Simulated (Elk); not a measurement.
**Optical spectrum of BeSe, level by level**

Aim: to see which settings the spectrum of BeSe depends on, and what each costs. The cell comes from an older database entry, whose edges can differ from later determinations, mostly by under a per cent.

Method: DFT, LDA, all-electron APW+lo, Dirac cores, scalar-relativistic bands, independent-particle optical response without local fields, in Elk 11.2.3 (patched build).

The database entry behind the starting cell differs from later determinations by our own check (about 1.3 % short), so it need not match the best structure at ambient conditions.

## (1) The starting structure

It takes space group F-43m (No. 216, cubic). The conventional cell has a = 5.070 Å, b = 5.070 Å, c = 5.070 Å, α = 90.00°, β = 90.00°, γ = 90.00°. Se has 4 Be at 2.20 Å nearest. Nearest to Be lie 4 Se at 2.20 Å. Farther neighbours and most contacts between anions are not listed.

## (2) Ground state

First the ground state: is it a metal or has it a gap?

This step: DFT, LDA, all-electron APW+lo, Dirac cores, scalar-relativistic bands, ground state (Elk 11.2.3 (patched build)).

The input, elk.in:

```
tasks
  0
  120

xctype
  3

nempty
  12

lorbcnd
  .true.

rgkmax
  7.0

swidth
  0.0018375

maxscl
  100

epsengy
  1e-05

sppath
  './'

avec
  0.000000000000 4.790455725926 4.790455725926
  4.790455725926 0.000000000000 4.790455725926
  4.790455725926 4.790455725926 0.000000000000

atoms
  2
  'Se.in'
  1
  0.750000000000 0.750000000000 0.750000000000   0.000 0.000 0.000
  'Be.in'
  1
  0.000000000000 0.000000000000 0.000000000000   0.000 0.000 0.000

ngridk
  11 11 11
```

On the command line:

```bash
OMP_NUM_THREADS=4 elk
```

Numbers of over 12 decimals in the logs are rounded to 6 here.

Output:

```text
┌─────────────────────────┐
│ Elk code version 11.2.3 │
└─────────────────────────┘

All units are atomic (Hartree, Bohr, etc.)

┌─────────────────────────────────────────────────┐
│ Ground-state run starting from atomic densities │
└─────────────────────────────────────────────────┘

Lattice vectors :
   0.000000000       4.790455726       4.790455726
   4.790455726       0.000000000       4.790455726
   4.790455726       4.790455726       0.000000000

Reciprocal lattice vectors :
 -0.6558024608      0.6558024608      0.6558024608
[...]
interstitial                :    2.688547900
 muffin-tins (core leakage)
  species : 1 (Se)
   atom 1                    :    32.55023990     (  0.8274268864E-04)
  species : 2 (Be)
   atom 1                    :    2.761212196     (  0.1557623895E-02)
 total in muffin-tins        :    35.31145210
 total calculated charge     :    37.99839797
 total charge                :    38.00000000
 error                       :   0.1602031208E-02

┌──────────────────────────────┐
│ Self-consistent loop stopped │
└──────────────────────────────┘

Warning : core states of species 2 leak from the muffin-tin :   0.1557623895E-02

Wrote STATE.OUT
[key lines of the parts left out:]
total energy                :     -2441.7514638960
```

It took 25 s on 4 threads of Arm Neoverse N1, shared host; peak memory 0.07 GiB.

Numbers from this step:

| Quantity | Value |
| --- | --- |
| total energy | -2442 Ha |
| Fermi energy | 5.532 eV |
| DOS at the Fermi level | 2.00e-9 states/eV/cell |
| gap on the k-mesh | 2.445 eV |
| direct gap on the mesh | 4.487 eV |

There is a gap, 2.44 eV on this mesh (points off the mesh can give less), so no carriers' term is needed.

## (3) Independent particles

The spectrum is a sum over vertical transitions between filled and empty bands at the fixed density, so many empty bands are needed.

This step: DFT, LDA, all-electron APW+lo, Dirac cores, scalar-relativistic bands, independent-particle optical response without local fields (Elk 11.2.3 (patched build)).

elk.in: that of step 2 with these lines changed.

```diff
@@ -1,4 +1,6 @@
 tasks
-  0
-  120
+  121
+
+optcomp
+  1 1
 
@@ -17,9 +19,7 @@
 swidth
-  0.0018375
+  0.0055124
 
-maxscl
-  100
-
-epsengy
-  1e-05
+wplot
+  400 100 0
+  0.0 0.58799
```

On the command line:

```bash
OMP_NUM_THREADS=4 elk
```

Output:

```text
┌─────────────────────────────────┐
│ Elk code version 11.2.3 started │
└─────────────────────────────────┘

┌────────────────────┐
│ Current task : 121 │
└────────────────────┘
Info(checkmt): changed muffin-tin radius of species 1 (Se) from   2.4000 to   2.3421
Info(checkmt): changed muffin-tin radius of species 2 (Be) from   1.8000 to   1.7566

Info(findsymcrys): atomic basis shift (lattice) :
  0.2500000000      0.2500000000      0.2500000000
See GEOMETRY.OUT for new atomic positions

Info(dielectric):
 dielectric tensor written to EPSILON_ij.OUT
 optical conductivity written to SIGMA_ij.OUT
 for components
  i = 1, j = 1

┌──────────────────┐
│ Elk code stopped │
└──────────────────┘
```

Elapsed: 2.3 s, on 4 threads; peak memory 0.03 GiB; 9 s of CPU time.

This step gave:

```
electronic dielectric constant ε∞, mean over x, y and z (by symmetry where fewer were run) : 6.647
main peak of Im epsilon, first axis                                                        : 6.068 eV
```

Values under the direct gap are tails of Lorentzian lines. The Im ε, E ∥ x by photon energy; read off at these points:

| photon energy (eV) | Im ε, E ∥ x |
| --- | --- |
| 0.00 | 0 |
| 0.50 | 0.0199 |
| 1.00 | 0.0414 |
| 1.50 | 0.0666 |
| 2.00 | 0.0986 |
| 2.50 | 0.143 |
| 3.00 | 0.209 |
| 3.50 | 0.324 |
| 4.00 | 0.574 |
| 4.50 | 1.65 |
| 5.00 | 5.67 |
| 5.50 | 12.2 |
| 6.00 | 21.7 |
| 6.08 | 22.4 |
| 6.50 | 13.9 |
| 7.00 | 16.4 |
| 7.50 | 10.1 |
| 8.00 | 6.51 |
| 8.50 | 4.85 |
| 9.00 | 5.04 |
| 9.50 | 4.97 |
| 10.00 | 2.57 |
| 10.50 | 1.43 |
| 11.00 | 1.83 |
| 11.50 | 2.14 |
| 12.00 | 1.57 |
| 12.50 | 1.13 |
| 13.00 | 1.16 |
| 13.50 | 1.20 |
| 14.00 | 0.861 |
| 14.50 | 0.733 |
| 15.00 | 0.731 |
| 15.50 | 0.748 |

The Im ε, E ∥ x has its highest peak at 6.08 eV. 

## (4) RPA with local fields

Local fields let the induced charge screen the field inside the cell, which as a rule lowers ε, most along directions where the density is uneven.

This step: DFT, LDA, all-electron APW+lo, Dirac cores, scalar-relativistic bands, RPA, optical limit (Elk 11.2.3 (patched build)).

elk.in: that of step 3 with these lines changed.

```diff
@@ -1,3 +1,9 @@
 tasks
-  121
+  320
+
+fxctype
+  1
+
+gmaxrf
+  2.0
```

On the command line:

```bash
OMP_NUM_THREADS=4 elk
```

Output:

```text
┌─────────────────────────────────┐
│ Elk code version 11.2.3 started │
└─────────────────────────────────┘

┌────────────────────┐
│ Current task : 320 │
└────────────────────┘
Info(checkmt): changed muffin-tin radius of species 1 (Se) from   2.4000 to   2.3421
Info(checkmt): changed muffin-tin radius of species 2 (Be) from   1.8000 to   1.7566

Info(findsymcrys): atomic basis shift (lattice) :
  0.2500000000      0.2500000000      0.2500000000
See GEOMETRY.OUT for new atomic positions

Info(tddftlr):
 Dielectric tensor written to EPSILON_TDDFT_ij.OUT
 Inverse written to EPSINV_TDDFT_ij.OUT
 Macroscopic part written to EPSM_TDDFT_ij.OUT
 for components
  i = 1, j = 1

 Faraday angle parameters Δδ and Δβ written to FARADAY.OUT
 MOKE Kerr angle written to KERR_TDDFT.OUT
 Magnetic linear dichroism (MLD) spectrum written to MLD.OUT

 Note that the q-vector is zero and therefore the head of the
 tensor is a 3 × 3 matrix and the wings are 3 × ngrf matrices

┌──────────────────┐
│ Elk code stopped │
└──────────────────┘
```

Run time: 2.8 min. Hardware: 4 threads; peak memory 0.06 GiB.

Numbers from this step:

```
electronic dielectric constant ε∞, mean over x, y and z (by symmetry where fewer were run) : 5.858
main peak of Im epsilon, first axis                                                        : 6.135 eV
```

The runs together. The Im ε by photon energy; read off at these points:

| photon energy (eV) | base run | RPA with local fields |
| --- | --- | --- |
| 0.00 | 0 | - |
| 0.50 | 0.0199 | 0.0163 |
| 1.00 | 0.0414 | 0.0339 |
| 1.50 | 0.0666 | 0.0545 |
| 2.00 | 0.0986 | 0.0804 |
| 2.50 | 0.143 | 0.116 |
| 3.00 | 0.209 | 0.170 |
| 3.50 | 0.324 | 0.262 |
| 4.00 | 0.574 | 0.464 |
| 4.50 | 1.65 | 1.38 |
| 5.00 | 5.67 | 4.47 |
| 5.50 | 12.2 | 9.33 |
| 6.00 | 21.7 | 16.1 |
| 6.08 | 22.4 | 17.5 |
| 6.12 | 22.0 | 17.7 |
| 6.50 | 13.9 | 11.8 |
| 7.00 | 16.4 | 13.1 |
| 7.50 | 10.1 | 9.21 |
| 8.00 | 6.51 | 6.61 |
| 8.50 | 4.85 | 4.46 |
| 9.00 | 5.04 | 4.58 |
| 9.50 | 4.97 | 4.93 |
| 10.00 | 2.57 | 3.34 |
| 10.50 | 1.43 | 1.51 |
| 11.00 | 1.83 | 1.91 |
| 11.50 | 2.14 | 2.19 |
| 12.00 | 1.57 | 1.61 |
| 12.50 | 1.13 | 1.45 |
| 13.00 | 1.16 | 1.21 |
| 13.50 | 1.20 | 1.39 |
| 14.00 | 0.861 | 1.01 |
| 14.50 | 0.733 | 0.784 |
| 15.00 | 0.731 | 0.748 |
| 15.50 | 0.748 | 0.902 |

ε∞ goes from 6.65 to 5.86 and the main peak goes from 6.07 to 6.14 eV, at 7.0 times the base run's time with the bands' step included (this step alone took 2.8 min, against 2.3 s).

## (5) Bootstrap kernel

A long-range kernel whose strength is iterated with ε.

This step: DFT, LDA, all-electron APW+lo, Dirac cores, scalar-relativistic bands, linear-response TDDFT with the bootstrap kernel, optical limit (Elk 11.2.3 (patched build)).

elk.in: that of step 4 with these lines changed.

```diff
@@ -4,3 +4,3 @@
 fxctype
-  1
+  210
```

On the command line:

```bash
OMP_NUM_THREADS=4 elk
```

Output:

```text
┌─────────────────────────────────┐
│ Elk code version 11.2.3 started │
└─────────────────────────────────┘

┌────────────────────┐
│ Current task : 320 │
└────────────────────┘
Info(checkmt): changed muffin-tin radius of species 1 (Se) from   2.4000 to   2.3421
Info(checkmt): changed muffin-tin radius of species 2 (Be) from   1.8000 to   1.7566

Info(findsymcrys): atomic basis shift (lattice) :
  0.2500000000      0.2500000000      0.2500000000
See GEOMETRY.OUT for new atomic positions
Info(tddftlr): done 10 bootstrap iterations
 head of matrix v⁻¹⸍² f_xc v⁻¹⸍² :   0.1301325272
  multiplied by -4π gives α :   -1.635293565

Info(tddftlr):
 Dielectric tensor written to EPSILON_TDDFT_ij.OUT
 Inverse written to EPSINV_TDDFT_ij.OUT
 Macroscopic part written to EPSM_TDDFT_ij.OUT
 for components
  i = 1, j = 1

 Faraday angle parameters Δδ and Δβ written to FARADAY.OUT
 MOKE Kerr angle written to KERR_TDDFT.OUT
 Magnetic linear dichroism (MLD) spectrum written to MLD.OUT

 Note that the q-vector is zero and therefore the head of the
 tensor is a 3 × 3 matrix and the wings are 3 × ngrf matrices

┌──────────────────┐
│ Elk code stopped │
└──────────────────┘
```

Wall time 2.7 min (4 threads); peak memory 0.05 GiB; 10 min of CPU time.

This step gave:

| Item | Value |
| --- | --- |
| electronic dielectric constant ε∞, mean over x, y and z (by symmetry where fewer were run) | 6.495 |
| main peak of Im epsilon, first axis | 5.967 eV |

The runs together. Table of Im ε by photon energy; read off at these points:

| photon energy (eV) | RPA with local fields | bootstrap kernel |
| --- | --- | --- |
| 0.50 | 0.0163 | 0.0209 |
| 1.00 | 0.0339 | 0.0438 |
| 1.50 | 0.0545 | 0.0709 |
| 2.00 | 0.0804 | 0.106 |
| 2.50 | 0.116 | 0.156 |
| 3.00 | 0.170 | 0.234 |
| 3.50 | 0.262 | 0.377 |
| 4.00 | 0.464 | 0.716 |
| 4.50 | 1.38 | 2.45 |
| 5.00 | 4.47 | 8.62 |
| 5.50 | 9.33 | 15.8 |
| 6.00 | 16.1 | 21.2 |
| 6.12 | 17.7 | 18.6 |
| 6.50 | 11.8 | 10.8 |
| 7.00 | 13.1 | 11.8 |
| 7.50 | 9.21 | 7.29 |
| 8.00 | 6.61 | 5.06 |
| 8.50 | 4.46 | 3.81 |
| 9.00 | 4.58 | 4.08 |
| 9.50 | 4.93 | 4.32 |
| 10.00 | 3.34 | 2.72 |
| 10.50 | 1.51 | 1.32 |
| 11.00 | 1.91 | 1.71 |
| 11.50 | 2.19 | 2.00 |
| 12.00 | 1.61 | 1.47 |
| 12.50 | 1.45 | 1.30 |
| 13.00 | 1.21 | 1.12 |
| 13.50 | 1.39 | 1.28 |
| 14.00 | 1.01 | 0.934 |
| 14.50 | 0.784 | 0.740 |
| 15.00 | 0.748 | 0.711 |
| 15.50 | 0.902 | 0.851 |

Against “RPA with local fields”: ε∞ goes from 5.86 to 6.50 and the main peak goes from 6.14 to 5.97 eV, at about the same cost with the bands' step included (this step alone took 2.7 min, against 2.8 min).

## (6) Ground state with PBE

The potential changes, so the ground state is converged anew from the last density.

This step: DFT, PBE, all-electron APW+lo, Dirac cores, scalar-relativistic bands, ground state (Elk 11.2.3 (patched build)).

elk.in: that of step 5 with these lines changed.

```diff
@@ -1,15 +1,7 @@
 tasks
-  320
-
-fxctype
-  210
-
-gmaxrf
-  2.0
-
-optcomp
-  1 1
+  1
+  120
 
 xctype
-  3
+  20
 
@@ -25,7 +17,9 @@
 swidth
-  0.0055124
+  0.0018375
 
-wplot
-  400 100 0
-  0.0 0.58799
+maxscl
+  100
+
+epsengy
+  1e-05
```

On the command line:

```bash
OMP_NUM_THREADS=4 elk
```

Output:

```text
6269502
 Hartree                     :      771.76256951582
 Madelung                    :     -2955.9600912162
 xc potential                :     -117.00319353983
 exchange                    :     -89.106383183591
 correlation                 :     -1.802048
 electron entropic           :    -0.37344106246959E-11
 total energy                :     -2444.1033816682

Density of states at Fermi energy :   0.5452448632E-07
 (states/Hartree/unit cell)

Estimated indirect band gap :   0.8988563066E-01
 from k-point 1 to k-point 46
[...]
interstitial                :    2.689741796
 muffin-tins (core leakage)
  species : 1 (Se)
   atom 1                    :    32.55025977     (  0.8670389700E-04)
  species : 2 (Be)
   atom 1                    :    2.759998436     (  0.1434217359E-02)
 total in muffin-tins        :    35.31025820
 total calculated charge     :    37.99850543
 total charge                :    38.00000000
 error                       :   0.1494570018E-02

┌──────────────────────────────┐
│ Self-consistent loop stopped │
└──────────────────────────────┘

Warning : core states of species 2 leak from the muffin-tin :   0.1434217359E-02

Wrote STATE.OUT
[key lines of the parts left out:]
total energy                :     -2445.0638127156
```

The job ended after 27 s (4 threads; peak memory 0.09 GiB; 96 s of CPU time).

Numbers from this step:

* total energy: -2445 Ha
* Fermi energy: 5.787 eV
* gap on the k-mesh: 2.592 eV
* direct gap on the mesh: 4.698 eV

With PBE the gap on the mesh is 2.59 eV, against 2.44 eV in the first ground state.

## (7) Functional PBE

Another local or semilocal functional on the same cell shows how much of the result is the choice of functional.

This step: DFT, PBE, all-electron APW+lo, Dirac cores, scalar-relativistic bands, independent-particle optical response without local fields (Elk 11.2.3 (patched build)).

elk.in: that of step 6 with these lines changed.

```diff
@@ -1,4 +1,6 @@
 tasks
-  1
-  120
+  121
+
+optcomp
+  1 1
 
@@ -17,9 +19,7 @@
 swidth
-  0.0018375
+  0.0055124
 
-maxscl
-  100
-
-epsengy
-  1e-05
+wplot
+  400 100 0
+  0.0 0.58799
```

On the command line:

```bash
OMP_NUM_THREADS=4 elk
```

Output:

```text
┌─────────────────────────────────┐
│ Elk code version 11.2.3 started │
└─────────────────────────────────┘

Info(readinput): the functional depends on the density's gradient
 muffin-tin radial points multiplied by    2.00000
 (not where nrmtscf is given)

┌────────────────────┐
│ Current task : 121 │
└────────────────────┘
Info(checkmt): changed muffin-tin radius of species 1 (Se) from   2.4000 to   2.3421
Info(checkmt): changed muffin-tin radius of species 2 (Be) from   1.8000 to   1.7566

Info(findsymcrys): atomic basis shift (lattice) :
  0.2500000000      0.2500000000      0.2500000000
See GEOMETRY.OUT for new atomic positions

Info(dielectric):
 dielectric tensor written to EPSILON_ij.OUT
 optical conductivity written to SIGMA_ij.OUT
 for components
  i = 1, j = 1

┌──────────────────┐
│ Elk code stopped │
└──────────────────┘
```

Run time: 2.3 s. Hardware: 4 threads; peak memory 0.03 GiB.

Read-outs, printed or worked out from the files:

* main peak of Im epsilon, first axis: 6.150 eV

The runs together. The Im ε by photon energy; read off at these points:

| photon energy (eV) | base run | functional PBE |
| --- | --- | --- |
| 0.00 | 0 | 0 |
| 0.50 | 0.0199 | 0.0186 |
| 1.00 | 0.0414 | 0.0387 |
| 1.50 | 0.0666 | 0.0621 |
| 2.00 | 0.0986 | 0.0915 |
| 2.50 | 0.143 | 0.131 |
| 3.00 | 0.209 | 0.190 |
| 3.50 | 0.324 | 0.288 |
| 4.00 | 0.574 | 0.484 |
| 4.50 | 1.65 | 1.10 |
| 5.00 | 5.67 | 4.70 |
| 5.50 | 12.2 | 11.3 |
| 6.00 | 21.7 | 19.1 |
| 6.08 | 22.4 | 21.4 |
| 6.16 | 21.5 | 22.2 |
| 6.50 | 13.9 | 15.0 |
| 7.00 | 16.4 | 16.1 |
| 7.50 | 10.1 | 10.4 |
| 8.00 | 6.51 | 7.21 |
| 8.50 | 4.85 | 4.75 |
| 9.00 | 5.04 | 4.87 |
| 9.50 | 4.97 | 4.64 |
| 10.00 | 2.57 | 3.06 |
| 10.50 | 1.43 | 1.52 |
| 11.00 | 1.83 | 1.98 |
| 11.50 | 2.14 | 2.20 |
| 12.00 | 1.57 | 1.57 |
| 12.50 | 1.13 | 1.42 |
| 13.00 | 1.16 | 1.14 |
| 13.50 | 1.20 | 1.19 |
| 14.00 | 0.861 | 0.808 |
| 14.50 | 0.733 | 0.688 |
| 15.00 | 0.731 | 0.731 |
| 15.50 | 0.748 | 0.760 |

ε∞ goes from 6.65 to 6.49 and the main peak goes from 6.07 to 6.15 eV, at about the same cost with the bands' step included (this step alone took 2.3 s, against 2.3 s).

## (8) Ground state with TB-mBJ

This step: DFT, mBJ, all-electron APW+lo, Dirac cores, scalar-relativistic bands, ground state (Elk 11.2.3 (patched build)).

elk.in: that of step 7 with these lines changed.

```diff
@@ -1,9 +1,10 @@
 tasks
-  121
-
-optcomp
-  1 1
+  1
+  120
 
 xctype
-  20
+  100 208 12
+
+metagga
+  .true.
 
@@ -19,7 +20,9 @@
 swidth
-  0.0055124
+  0.0018375
 
-wplot
-  400 100 0
-  0.0 0.58799
+maxscl
+  100
+
+epsengy
+  1e-05
```

On the command line:

```bash
OMP_NUM_THREADS=4 elk
```

Output:

```text
l                :     -120.57965780067
 exchange                    :      0.000000
 correlation                 :      0.000000
 electron entropic           :    -0.37354551359389E-11
 total energy                :     -2351.9144543458

Density of states at Fermi energy :   0.5452457823E-07
 (states/Hartree/unit cell)

Estimated indirect band gap :   0.9554259182E-01
 from k-point 1 to k-point 46
Estimated direct band gap   :   0.1730128379
 at k-point 1

Charges :
 core                        :    20.00000000
[...]
muffin-tins (core leakage)
  species : 1 (Se)
   atom 1                    :    32.64313135     (  0.8015199525E-04)
  species : 2 (Be)
   atom 1                    :    2.699400026     (  0.1097066340E-02)
 total in muffin-tins        :    35.34253138
 total calculated charge     :    37.99888517
 total charge                :    38.00000000
 error                       :   0.1114827532E-02

Tran-Blaha '09 constant c :    1.219551682

┌──────────────────────────────┐
│ Self-consistent loop stopped │
└──────────────────────────────┘

Warning : core states of species 2 leak from the muffin-tin :   0.1097066340E-02

Wrote STATE.OUT
[key lines of the parts left out:]
total energy                :     -2353.8966822457
```

It took 100 s on 4 threads; peak memory 0.15 GiB; 5.9 min of CPU time.

Numbers from this step:

| Item | Value |
| --- | --- |
| Fermi energy | 5.637 eV |
| gap on the k-mesh | 3.503 eV |
| direct gap on the mesh | 5.809 eV |

With TB-mBJ the gap on the mesh is 3.50 eV, against 2.44 eV in the first ground state.

## (9) Functional TB-mBJ

TB-mBJ opens gaps towards measured values at semilocal cost, and tends to narrow the bands.

This step: DFT, mBJ, all-electron APW+lo, Dirac cores, scalar-relativistic bands, independent-particle optical response without local fields (Elk 11.2.3 (patched build)).

elk.in: that of step 8 with these lines changed.

```diff
@@ -1,4 +1,6 @@
 tasks
-  1
-  120
+  121
+
+optcomp
+  1 1
 
@@ -20,9 +22,7 @@
 swidth
-  0.0018375
+  0.0055124
 
-maxscl
-  100
-
-epsengy
-  1e-05
+wplot
+  400 100 0
+  0.0 0.58799
```

On the command line:

```bash
OMP_NUM_THREADS=4 elk
```

Output:

```text
┌─────────────────────────────────┐
│ Elk code version 11.2.3 started │
└─────────────────────────────────┘

Info(readinput): parameters set by metagga option
 lmaxi : 2
 gmaxvr :    16.00000000
 nrmtscf :    3.000000000
 msmgmt : 4
 epspot :    1000000.000
 epsengy :   0.1000000000E-05
 rminall :   0.1000000000E-04

┌────────────────────┐
│ Current task : 121 │
└────────────────────┘
Info(checkmt): changed muffin-tin radius of species 1 (Se) from   2.4000 to   2.3421
Info(checkmt): changed muffin-tin radius of species 2 (Be) from   1.8000 to   1.7566

Info(findsymcrys): atomic basis shift (lattice) :
  0.2500000000      0.2500000000      0.2500000000
See GEOMETRY.OUT for new atomic positions

Info(dielectric):
 dielectric tensor written to EPSILON_ij.OUT
 optical conductivity written to SIGMA_ij.OUT
 for components
  i = 1, j = 1

┌──────────────────┐
│ Elk code stopped │
└──────────────────┘
```

It took 2.4 s on 4 threads; peak memory 0.04 GiB; 9.4 s of CPU time.

This step gave:

- electronic dielectric constant ε∞, mean over x, y and z (by symmetry where fewer were run): 5.497
- main peak of Im epsilon, first axis: 6.881 eV

TB-mBJ gaps from this build of Elk lie 0.1 to 0.25 eV off published all-electron values in test cases.

The runs together. Im ε against photon energy; read off at these points:

| photon energy (eV) | base run | functional TB-mBJ |
| --- | --- | --- |
| 0.00 | 0 | 0 |
| 0.50 | 0.0199 | 0.0118 |
| 1.00 | 0.0414 | 0.0244 |
| 1.50 | 0.0666 | 0.0385 |
| 2.00 | 0.0986 | 0.0553 |
| 2.50 | 0.143 | 0.0764 |
| 3.00 | 0.209 | 0.105 |
| 3.50 | 0.324 | 0.145 |
| 4.00 | 0.574 | 0.207 |
| 4.50 | 1.65 | 0.315 |
| 5.00 | 5.67 | 0.544 |
| 5.50 | 12.2 | 1.31 |
| 6.00 | 21.7 | 6.61 |
| 6.08 | 22.4 | 8.08 |
| 6.50 | 13.9 | 12.2 |
| 6.88 | 15.3 | 20.0 |
| 7.00 | 16.4 | 18.4 |
| 7.50 | 10.1 | 15.1 |
| 8.00 | 6.51 | 11.9 |
| 8.50 | 4.85 | 7.86 |
| 9.00 | 5.04 | 4.71 |
| 9.50 | 4.97 | 4.94 |
| 10.00 | 2.57 | 4.63 |
| 10.50 | 1.43 | 3.11 |
| 11.00 | 1.83 | 1.96 |
| 11.50 | 2.14 | 2.03 |
| 12.00 | 1.57 | 2.22 |
| 12.50 | 1.13 | 1.79 |
| 13.00 | 1.16 | 1.65 |
| 13.50 | 1.20 | 1.28 |
| 14.00 | 0.861 | 1.11 |
| 14.50 | 0.733 | 0.829 |
| 15.00 | 0.731 | 0.799 |
| 15.50 | 0.748 | 0.756 |

ε∞ goes from 6.65 to 5.50 and the main peak goes from 6.07 to 6.88 eV, at 3.7 times the base run's time with the bands' step included (this step alone took 2.4 s, against 2.3 s).

(Continued in part 2 of 2.)

[Machine, clock and banner lines and Python warnings are left out of the logs.]

[Logs are printed without paths, hosts, clocks, repeated set-up lines and the standing remarks that a program may print on its own settings, such as how far it seeks lower states.]

[Hosts, paths, dates, database ids (printed as entryN), source tags and the programs' standing remarks are cut or masked in the printed files.]
